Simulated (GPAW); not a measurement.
# InAs: plasmons and their dispersion

What would EELS show for InAs at finite q? The cell comes from an older database entry, whose edges can differ from later determinations, mostly by under a per cent.

Calculated with GPAW 26.7.0; DFT, LDA, plane-wave PAW (GPAW data sets), scalar-relativistic, RPA, finite momentum transfer.

The database entry behind the starting cell differs from later determinations by our own check (about 0.4 % short), so it need not match the best structure at ambient conditions.

## 1. Set-up

The structure is cubic, space group F-43m (No. 216). The conventional cell has a = 6.036 Å, b = 6.036 Å, c = 6.036 Å, α = 90.00°, β = 90.00°, γ = 90.00°. Nearest to In lie 4 As at 2.61 Å. Nearest to As lie 4 In at 2.61 Å. Farther neighbours are not listed.

## 2. Ground state

First the ground state: is it a metal or has it a gap?

This step: DFT, LDA, plane-wave PAW (GPAW data sets), scalar-relativistic, ground state (GPAW 26.7.0).

File gs.py:

```python
from ase import Atoms
from ase.dft.bandgap import bandgap
from gpaw import GPAW, PW, FermiDirac

atoms = Atoms(['In', 'As'],
              cell=[[0.000000000000, 3.018000000000, 3.018000000000],
                    [3.018000000000, 0.000000000000, 3.018000000000],
                    [3.018000000000, 3.018000000000, 0.000000000000]],
              scaled_positions=[[0.000000000000, 0.000000000000, 0.000000000000],
                                [0.750000000000, 0.750000000000, 0.750000000000]],
              pbc=[True, True, True])
atoms.calc = GPAW(mode=PW(400), xc='LDA', kpts={'size': (7, 7, 7), 'gamma': True},
                  occupations=FermiDirac(0.05), maxiter=150, txt='gs.txt')
print('energy (eV)', atoms.get_potential_energy())
print('Fermi level (eV)', atoms.calc.get_fermi_level())
print('valence electrons', atoms.calc.get_number_of_electrons())
print('gap (eV)', bandgap(atoms.calc, output=None)[0])
print('direct gap (eV)', bandgap(atoms.calc, direct=True, output=None)[0])
atoms.calc.write('gs.gpw')
```

The run is started by

```
$ OMP_NUM_THREADS=1 python gs.py
```

Numbers of over 12 decimals in the logs are rounded to 6 here.

The program printed:

```text
__  _  _
 | _ |_)|_||  |
 |__||  | ||/\| - 26.7.0

Versions:
  Python: 3.12.14
  ASE:    3.29.0
  Numpy:  2.5.5
  Scipy:  1.18.1
  Libxc:  7.0.0

Input parameters:
  mode=PW(ecut=400.0),
  kpts=MonkhorstPack(size=(7, 7, 7), gamma=True),
  maxiter=150,
  occupations=Occupations(name='fermi-dirac', width=0.05, fixmagmom=False),
  xc=XC(name='LDA')

Diagonalizing LCAO Hamiltonian
Converting LCAO to pw mode

[...]
| band index |      eig [eV] | occ [0-2] |
|          0 |        -9.642 |     2.000 |
|        ... |               |           |
|          2 |        -9.642 |     2.000 |
|          3 |        -9.509 |     2.000 |
[...]
|         11 |         8.412 |     0.000 |
|         12 |         8.412 |     0.000 |

No gap
No difference between direct/indirect transitions

--- standard output ---
energy (eV) -9.116834
Fermi level (eV) 4.641919
valence electrons 18.0
gap (eV) 0.0
direct gap (eV) 0.0
[key lines of the parts left out:]
Converged in 8 steps
Free energy:      -9.117163
dipole moment: (-17.241694, -17.241694, -17.241694)  # |e|*Ang
```

It took 4.7 s on 1 thread of Arm Neoverse V1, shared host; peak memory 0.13 GiB.

Read-outs, printed or worked out from the files:

- energy: -9.117 eV
- Fermi energy: 4.642 eV
- electrons: 18

There are states at the Fermi level within the smearing, so the occupations stay smeared.

## 3. Bands for the response

The response needs many more empty bands than the density does.

This step: DFT, LDA, plane-wave PAW (GPAW data sets), scalar-relativistic, bands at fixed density (GPAW 26.7.0).

File nscf.py:

```python
from ase.dft.bandgap import bandgap
from gpaw import GPAW, FermiDirac

calc = GPAW('gs.gpw').fixed_density(kpts={'size': (16, 16, 16), 'gamma': True}, nbands=43, convergence={'bands': 37},
                                    occupations=FermiDirac(0.05), txt='nscf.txt')
print('gap (eV)', bandgap(calc, output=None)[0])
print('direct gap (eV)', bandgap(calc, direct=True, output=None)[0])
print('top band over the Fermi level (eV)', min(calc.get_eigenvalues(kpt=k)[36] for k in range(len(calc.get_ibz_k_points()))) - calc.get_fermi_level())
calc.write('full.gpw', mode='all')
```

The run is started by

```
$ OMP_NUM_THREADS=1 python nscf.py
```

The program printed:

```text
Diagonalizing LCAO Hamiltonian
Converting LCAO to pw mode
convergence criteria:
- Maximum integral of absolute [eigenst]ate change: 4e-08 eV^2 / valence electron
maximum number of iterations: 150

SCF iterations
|iter     |      energy | eigst |  dens |
|iter:   1||             | +3.47 |       |
|iter:   2||             | +2.07 |       |
|iter:   3||             | +1.11 |       |
[...]
|iter:  14||             | -6.77 |       |
|iter:  15||             | -7.27 |       |
|iter:  16||             | -7.75c|       |
SCF steps: 16
  __  _  _
 | _ |_)|_||  |
 |__||  | ||/\| - 26.7.0

Versions:
  Python: 3.12.14
  ASE:    3.29.0
  Numpy:  2.5.5
  Scipy:  1.18.1
  Libxc:  7.0.0

Input parameters:
  mode=PW(ecut=400.0),
  convergence={'bands': 37},
  gpts=array([20, 20, 20]),
  kpts=MonkhorstPack(size=(16, 16, 16), gamma=True),
  maxiter=150,
  nbands=43,
  occupations=Occupations(name='fermi-dirac', width=0.05, fixmagmom=False),
  parallel={},
  xc=XC(name='LDA')

--- standard output ---
gap (eV) 0.0
direct gap (eV) 0.0
top band over the Fermi level (eV) 30.032871
```

The job ended after 2.2 min (1 thread; peak memory 0.27 GiB).

## 4. Loss at finite momentum

The inverse dielectric function at finite momentum is what electrons and inelastic X-rays measure.

This step: DFT, LDA, plane-wave PAW (GPAW data sets), scalar-relativistic, RPA, finite momentum transfer (GPAW 26.7.0).

File eels.py:

```python
import numpy as np
from gpaw.response.df import DielectricFunction

df = DielectricFunction('full.gpw', frequencies={'type': 'nonlinear', 'domega0': 0.03, 'omega2': 8},
                        ecut=80,
                        eta=0.15,
                        nbands=37,
                        txt='df.txt')
for i, q_c in enumerate([[0.0000000000, 0.0000000000, 0.0625000000], [0.0000000000, 0.0000000000, 0.1250000000], [0.0000000000, 0.0000000000, 0.1875000000], [0.0000000000, 0.0000000000, 0.3750000000], [0.0000000000, 0.0000000000, 0.5000000000]]):
    df.get_eels_spectrum(xc='RPA', q_c=np.array(q_c), filename=f'eels_{i}.csv')
```

The run is started by

```
$ OMP_NUM_THREADS=1 python eels.py
```

The program printed:

```text
Using integrator: PointIntegrator
NonLinearFrequencyDescriptor(from 0.000 to 49.084 eV, 463 points)
Nonperiodic BCs:  [False False False]
Using integrator: PointIntegrator
NonLinearFrequencyDescriptor(from 0.000 to 49.084 eV, 463 points)
Nonperiodic BCs:  [False False False]
Using integrator: PointIntegrator

Calculating chi0 body with:
    Ground state adapter containing:
    Number of spins: 1
    Number of kpoints: 4096
    Number of irreducible kpoints: 145
    Number of completely occupied states: 6
    Number of partially occupied states: 10

    Linear response parametrization:
    q_c: [0.0, 0.0, 0.0625]
    Number of frequency points: 463
    Planewave cutoff: 80.0
    Number of bands: 37
    Number of planewaves: 89
    Broadening (eta): 0.15

Integrating chi0 body.

Symmetries of q_c:
    Direct symmetries (Uq -> q): 6
    Indirect symmetries (TUq -> q): 0
In total 6 allowed symmetries.

816 groups of equivalent kpoints. 80.078125% reduction.

Integral kind: spectral function
```

Run time: 2.7 min. Hardware: 1 thread; peak memory 0.4 GiB.

This step gave:

| Item | Value |
| --- | --- |
| centre of weight of the strongest loss peak in the window | 13.72 eV |

The momentum lies along (0.58, 0.58, -0.58); shown as far as the bands summed reach, 30 eV. Table of loss function −Im 1/ε(q,E) by energy loss; read off at these points:

```
energy loss (eV)  q = 0.11 Å⁻¹  q = 0.23 Å⁻¹  q = 0.34 Å⁻¹  q = 0.68 Å⁻¹  q = 0.90 Å⁻¹
             0.0             0             0             0             0             0
             2.0        0.0348        0.0259        0.0159       0.00713       0.00670
             4.0        0.0558        0.0678        0.0752        0.0485        0.0377
             6.0         0.125         0.117         0.124         0.114        0.0965
             8.0         0.259         0.252         0.235         0.183         0.185
            10.0         0.493         0.461         0.445         0.361         0.260
            12.0          1.41          1.26          1.04         0.744         0.466
            14.0          2.39          2.29          2.18          1.16         0.674
            14.4          2.32          2.40          2.35          1.30         0.772
            15.5          1.37          1.43          1.49          1.50          1.03
            16.0          1.17          1.23          1.31          1.39          1.16
            18.0         0.893         0.906         0.935          1.23          1.17
            20.0         0.843         0.859         0.891          1.04          1.14
            22.0         0.503         0.512         0.541         0.671         0.882
            24.0         0.352         0.359         0.367         0.447         0.571
            26.0         0.379         0.367         0.364         0.384         0.436
            28.0         0.341         0.341         0.338         0.351         0.379
```

The loss function −Im 1/ε(q,E) (q = 0.11 Å⁻¹) has its highest peak at 14.0 eV.

## 5. What came out

```yaml
centre_of_weight_of_the_strongest_loss_peak_in_the_window: 13.7 eV
```

**Reading.** At q = 0.11 Å⁻¹ the loss function has distinct maxima near 14.1 eV, 19.8 eV and 26.4 eV. Loss at finite momentum: the centre of weight of the main loss peak, taken over the points above half height, moves from 13.7 eV at q = 0.11 Å⁻¹ to 14.2 eV at 0.34 Å⁻¹. Heights and fine structure depend on the k-mesh and the broadening typed. The window ends at 30 eV, and stronger loss can lie above it. 

[Machine, clock and banner lines and Python warnings are left out of the logs.]

[Logs are printed without paths, hosts, clocks, repeated set-up lines and the standing remarks that a program may print on its own settings, such as how far it seeks lower states.]

[Hosts, paths, dates, database ids (printed as entryN), source tags and the programs' standing remarks are cut or masked in the printed files.]
